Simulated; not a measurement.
# From PBE to G0W0: Diamond (Fd-3m, 2 atoms a cell)

Aim: the quasiparticle gap of Diamond (Fd-3m, 2 atoms a cell), starting from PBE.

Method: PBE, then G0W0 on it, plane waves, PAW.

**The experiments to reproduce.**

- Gap 5.5 eV: band gap, experimental literature value; bulk crystal (quoted in “Fermi level pinning by defects can explain the large reported carbon 1s binding energy variations in diamond”, 2019, arxiv:1902.02958).

- Gap 5.47 eV: experimental band gap used as input; bulk crystal (quoted in “Enhanced Electron Emission Performance and Air‐Surface Stability in ScO‐Terminated Diamond for Thermionic Energy Converters”, 2024, pmc:11600692).

### Step 1. Starting point

Symmetry: Fd-3m, No. 227, cubic system. The conventional cell has a = 3.567 Å, b = 3.567 Å, c = 3.567 Å, α = 90.00°, β = 90.00°, γ = 90.00°. C has 4 C at 1.54 Å nearest.

The cell and positions come from the Crystallography Open Database and are kept as given unless a step says otherwise.

### Step 2. The PBE band structure

Levels along a band path and on the mesh show where this functional puts the band edges.

This step: DFT, PBE, plane waves, PAW; PAW set soft_1.

Input file input.yaml:

```yaml
crystal:
  lattice:
    - [0.0, 1.78337, 1.78337]
    - [1.78337, 0.0, 1.78337]
    - [1.78337, 1.78337, 0.0]
  atoms:
    - { symbol: C, position: [0.0, 0.0, 0.0] }
    - { symbol: C, position: [0.25, 0.25, 0.25] }
kpoints:
  mp_grid: { grid: [12, 12, 12] }
  band_path:
    path:
      - [[0.0, 0.0, 0.0], [0.5, 0.0, 0.5], [0.625, 0.25, 0.625]]
      - [[0.375, 0.375, 0.75], [0.0, 0.0, 0.0], [0.5, 0.5, 0.5], [0.5, 0.25, 0.75], [0.5, 0.0, 0.5]]
    npoints: 10
hamiltonian:
  xc: pbe
  pseudopotentials: { kind: paw, paw: { folder: soft_1 } }
scf:
  occupations: { method: fermi_dirac, width: 0.02 }
  n_extra_bands: 4
output:
  eigenvalues: true
  write_density: true
  write_potential: true
  elf: true
  volumetric_format: npy
```

Started as:

```bash
> dft run input.yaml --threads 4 --pin off --max-ram 138240MiB --backend cuda --events-out ev --progress --plain --runs-dir out --devices 1 --max-vram 26GiB
```

Numbers of over 12 decimals in the logs are rounded to 6 here.

Log:

```text
scf.n_extra_bands = 4 over 4 filled bands (N_el = 8.0): the run solves 8 bands
GPUs: using 1 of 1 available (devices: 1).
Engine: dft, x86_64-unknown-linux-gnu
Pseudopotentials: kind: paw
Pseudopotential: C, paw, valence charge 4, recommended cutoff 420 eV (normal), soft_1/C.paw
Functional definition: PBE
  parameter kappa = 0.804
  parameter beta = 0.066725
  exchange = pbe_x(kappa = kappa, mu = beta*pi^2/3)
  correlation = pbe_c(beta = beta)
device memory: the entry about to start is reckoned to put 1.2 GiB on a device that reports 56.8 GiB free (of which the cap on the GPU budget leaves the run 26.0 GiB)
GPU FFT provider: cuFFT
GPU libraries: cuBLAS 13.8.2, cuFFT 12.4.0, cuSOLVER 12.3.4
Crystal: 2 atoms, lattice volume = 11.344 Å³
Basis set: ecut = 420 eV, 229 PW (Γ)
Bands: 8, of which v1, the nominal top of the filled ones, is band 4 counted from 1 (3 counted from 0)
Symmetry: 48 space group operations
Space group: Fd-3m (ITA 227), of the structure as read, at distance tolerance 2.2e-5 Å
k-points: 72 of 1728
Non-local potential: C, projectors of the file, l = 0: 2, l = 1: 2, l = 2: 1
PAW form: soft (Blöchl's): semilocal exchange-correlation on the pseudo side does not see the compensation charge
PAW one-centre angular grid: C, 110 points (default); XC on 64 Gauss nodes
Initial density: superposition of atomic densities (chi_scale 0.1, normalization cell)
Initial wavefunctions: pseudopotential atomic-orbital guess
GPU buffer pool allocated for 5832 grid points (all kernels)
GPU transforms: local potential and band sums: pruned to the plane-wave sphere, on 18×18×18
Functional: x = pbe(κ = 0.804, μ = 0.219515), c = pbe(β = 0.066725)
SCF iter   1: F=—  HF=-502.168172 eV  |F-HF|=—  |Δ(HF+E_count)|=         —  Δρ=1.39e-1  dr2=1.54e0  ethr=3.10e-3  ⟨swp⟩=4.5  Hψ=3839  notcnv=0
preconditioner: auto → none  [insulator: Δε(μ)=4.800 eV  Ē_g=19.616 eV  σ=0.020 eV  W_gap=1.00  n_scr=0 (ndim 8)  ℏωp=31.2 eV  f_vac=0.000  D(μ)=0.00/eV (n_scr^D=0)  ε∞_Penn≈3.5]
SCF iter   2: F=—  HF=-501.688412 eV  |F-HF|=—  |Δ(HF+E_count)|=   4.80e-1  Δρ=6.02e-2  dr2=2.76e-1  ethr=3.10e-3  ⟨swp⟩=2.9  Hψ=1676  notcnv=0
SCF iter   3: F=—  HF=-501.613932 eV  |F-HF|=—  |Δ(HF+E_count)|=   7.45e-2  Δρ=3.97e-3  dr2=6.65e-4  ethr=3.10e-3  ⟨swp⟩=3.0  Hψ=1152  notcnv=0
SCF iter   4: F=—  HF=-501.614537 eV  |F-HF|=—  |Δ(HF+E_count)|=   6.05e-4  Δρ=3.26e-4  dr2=3.86e-6  ethr=8.31e-6  ⟨swp⟩=2.3  Hψ=1127  notcnv=0
SCF iter   5: F=—  HF=-501.614535 eV  |F-HF|=—  |Δ(HF+E_count)|=   2.06e-6  Δρ=2.69e-5  dr2=2.59e-8  ethr=4.82e-8  ⟨swp⟩=2.2  Hψ=810  notcnv=0
SCF iter   6: F=-501.614535 eV  HF=-501.614535 eV  |F-HF|=9.89e-12  |Δ(HF+E_count)|=   5.86e-8  Δρ=8.35e-7  dr2=3.67e-11  ethr=3.24e-10  ⟨swp⟩=1.0  Hψ=1727  notcnv=0
SCF 1 converged in 6 iterations: F = -501.614535 eV  dr2 = 3.67e-11
  greatest PAW one-centre occupation: 0.646 electrons in one spin orbital (limit 2), on the C atom at site 0 (counted from 0), in its partial waves of l = 0
device memory: the entry about to start is reckoned to put 0.5 GiB on a device that reports 61.9 GiB free (of which the cap on the GPU budget leaves the run 26.0 GiB)
NSCF: frozen V_eff on 62 k-points, pencils in batches of 32, up to order 40
SCF converged after 6 iterations
Free energy (F): -501.614535 eV
Harris-Foulkes:  -501.614535 eV  (|F-HF|=9.89e-12)
Internal energy: -501.614535 eV  (E = F + TS)
E sigma→0 (E₀):  -501.614535 eV
Fermi energy:    15.420069 eV
--- Per-component energies (eV) ---
  E_band       = 34.934793
  E_kinetic    = 179.777724
  E_local      = -110.384942  (includes V_loc(G=0)·N_el)
  E_nonlocal   = 45.825658
  E_hartree    = 26.463276
  E_xc         = -95.425956
  E_vxc        = -117.854514  (∫ρ·V_xc dr)
  E_paw        = -199.908974  (= ΣΔE_a)
  E_vpaw       = -15.355673  (= ΣTr[D̂ρ^β])
  E_aug_tail   = 0.000043  (compensation charges beyond the density's cutoff)
  E_ewald      = -347.961363
  E_smearing   = -0.000000  (= −TS)
  E_closure    = -0.000000  (closes the sum)
  Σ components = -501.614535   (vs F -501.614535, Δ=0.00e0)
--- Band table (eV; the first three rows and the last of 72) ---
  k-point 0: bands = ["-8.1404", "13.3471", "13.3471", "13.3471", "18.9394", "18.9394", "18.9394", "26.5974"]
  k-point 1: bands = ["-7.9480", "12.1206", "13.0238", "13.0238", "19.3615", "19.3615", "19.6521", "26.7646"]
  k-point 2: bands = ["-7.3733", "9.5897", "12.3217", "12.3217", "20.2790", "20.2790", "20.7346", "27.2470"]
  k-point 71: bands = ["1.3675", "1.3675", "5.0184", "5.0184", "23.9674", "23.9674", "25.6376", "25.6376"]
```

Elapsed: 11 s, on 1 × NVIDIA H100 80GB HBM3 (shared by 3 runs) with 4 threads of AMD EPYC 7R13 (Zen 3), shared host; peak memory 0.85 GiB; 5.6 s of CPU time.

The column dr2 measures how far the density is from self-consistency, as an energy; F and HF (Harris–Foulkes) agree once it is small.

Numbers from this step:

| Item | Value |
| --- | --- |
| filled bands | 4 |
| gap | 4.141 eV |
| valence top at | Γ |
| conduction bottom at | k = (0.350, 0.000, 0.350) |
| least direct gap | 5.592 eV |

Over mesh and path the gap is 4.141 eV, from k = Γ to k = (0.350, 0.000, 0.350). The least direct gap found is 5.592 eV, at k = Γ. On the 12×12×12 mesh alone the same run gives 4.160 eV, so that mesh misses an edge of PBE: 4.160 − 4.141 = +0.019 eV.

The electronic bands at the labelled points (eV, zero at the top of the highest nominally filled band; v1 is the highest filled band, c1 the lowest empty one):

```tsv
point	v4	v3	v2	v1	c1	c2	c3	c4
Γ	-21.49	0.00	0.00	0.00	5.59	5.59	5.59	13.25
halfway	-19.20	-4.52	-4.13	-4.13	4.45	10.23	11.58	11.58
X	-12.77	-12.77	-6.31	-6.31	4.77	4.77	16.78	16.78
halfway	-12.69	-12.51	-7.57	-6.07	5.00	6.67	16.09	16.43
U	-12.98	-11.74	-9.32	-5.37	5.68	10.73	14.35	15.59
jump to K	-12.98	-11.74	-9.32	-5.37	5.68	10.73	14.35	15.59
halfway	-18.93	-6.51	-5.57	-1.75	8.15	8.63	10.04	13.61
Γ	-21.49	0.00	0.00	0.00	5.59	5.59	5.59	13.25
halfway	-19.77	-6.59	-1.75	-1.75	7.79	7.79	8.13	14.58
L	-15.71	-13.38	-2.81	-2.81	8.47	8.47	8.82	15.66
halfway	-14.70	-12.37	-6.32	-4.69	8.30	9.44	13.02	14.84
W	-11.98	-11.98	-8.33	-8.33	10.62	10.62	12.29	12.29
halfway	-12.43	-12.43	-7.32	-7.32	6.87	6.87	15.54	15.54
X	-12.77	-12.77	-6.31	-6.31	4.77	4.77	16.78	16.78
```

The electronic bands as a text plot (rows in eV, shown from -8.0 to 10.1 only):

```
    9.8 |    ++          +      +                  +  ++ +
    9.0 |       +              +++             +++++++  +
    8.3 |   +           +      +++++        ++++++++++++    +
    7.5 |  +     +           ++  +++      +++                +
    6.7 |              +    +     +++    ++
    6.0 | +       ++      ++        ++  ++                    +
    5.2 |++++       + ++++            ++                       ++
    4.5 |    ++++++++++
    3.7 |
    3.0 |
    2.2 |
    1.4 |
    0.7 |
   -0.1 |**                         *****
   -0.8 |  *                     *** *  ***
   -1.6 |  **                   *   *    * **
   -2.3 |   *                  *             ***
   -3.1 |    **              **   **      *     ****
   -3.8 |      *            *    *                 ***
   -4.6 |      **          *               *        * *
   -5.4 |        *       **     **                   * *
   -6.1 |       * *******                             * *       *
   -6.9 |             *        **           *                 **
   -7.6 |        *     *     ***                       * *  **
         Γ           X  U|K            Γ         L        W     X
```

Valence density in the ac plane of a cell with a along [110], b along [-110] and c along [001] of the cube at fractional y = 0.000, with atoms of C within 0.2 Å of it. It is the smooth field of the valence electrons, not physical close to the nuclei.

Ten even steps from '0' (0.1 e/Å³) to '9' (1.8 e/Å³), each cell a mean:
```
01364200136420
13698411369841
56999855699985
99777899977789
98422699842269
74100267410026
21000022100002
00000000000000
00111000011100
```
Columns run along a (5.0 Å), rows up along c (3.6 Å), edges of the conventional cell, whose origin can differ from the input's. Atoms in or near the plane, at fractional coordinates: C at (0.00, 0.50), C at (0.50, 0.50), C at (0.25, 0.75), C at (0.75, 0.75).

Electrostatic potential energy in the ac plane of a cell with a along [110], b along [-110] and c along [001] of the cube at fractional y = 0.000, with atoms of C within 0.2 Å of it. With pseudopotentials it is smooth inside the atoms' cores, unlike the true potential.

Values in eV, 9 rows by 14 columns, each cell a mean:
```
 14  12   2 -10  -5   8  13  14  12   2 -10  -5   8  13
 12   6 -22 -44 -36  -4  11  12   6 -22 -44 -36  -4  11
 -1   1 -24 -45 -37  -7   1  -1   1 -24 -45 -37  -7   1
-38 -16  -3 -13  -8  -6 -31 -38 -16  -3 -13  -8  -6 -31
-48 -25   5  10  10  -8 -42 -48 -25   5  10  10  -8 -42
-23  -5  11  14  13   4 -17 -23  -5  11  14  13   4 -17
  8  11  14  14  14  13   9   8  11  14  14  14  13   9
 14  14  14  14  14  14  14  14  14  14  14  14  14  14
 14  14  13  12  12  14  14  14  14  13  12  12  14  14
```
Columns run along a (5.0 Å; values clipped at the 3rd and 97th percentile), rows up along c (3.6 Å), edges of the conventional cell, whose origin can differ from the input's. Atoms in or near the plane, at fractional coordinates: C at (0.00, 0.50), C at (0.50, 0.50), C at (0.25, 0.75), C at (0.75, 0.75).

[end of part 1 of 2]

[Paths, hosts, dates, memory and timing lines, banners, echoed tables and standing remarks are left out of the program output.]

[Logs are printed without paths, hosts, clocks, repeated set-up lines and the standing remarks that a program may print on its own settings, such as how far it seeks lower states.]

[Runs of the session that timed out or met a known fault of the program may be left out.]

[Cells called generated may have been cut or substituted from an entry of the Crystallography Open Database or the Materials Project.]

[Hosts, paths, dates, database ids (printed as entryN), source tags and the programs' standing remarks are cut or masked in the printed files.]

[Where an RPA ε∞ is given, it is that of the G0W0 mesh and is not shown converged in it. Names of k-points follow the symmetry that the program found, which can be lower than the space group named. Band edges on a path are those of the sampled points; other points can move an edge, and change direct to indirect where valleys lie close.]

[Hybrid gaps are those of their k-mesh and are not shown converged in it.]
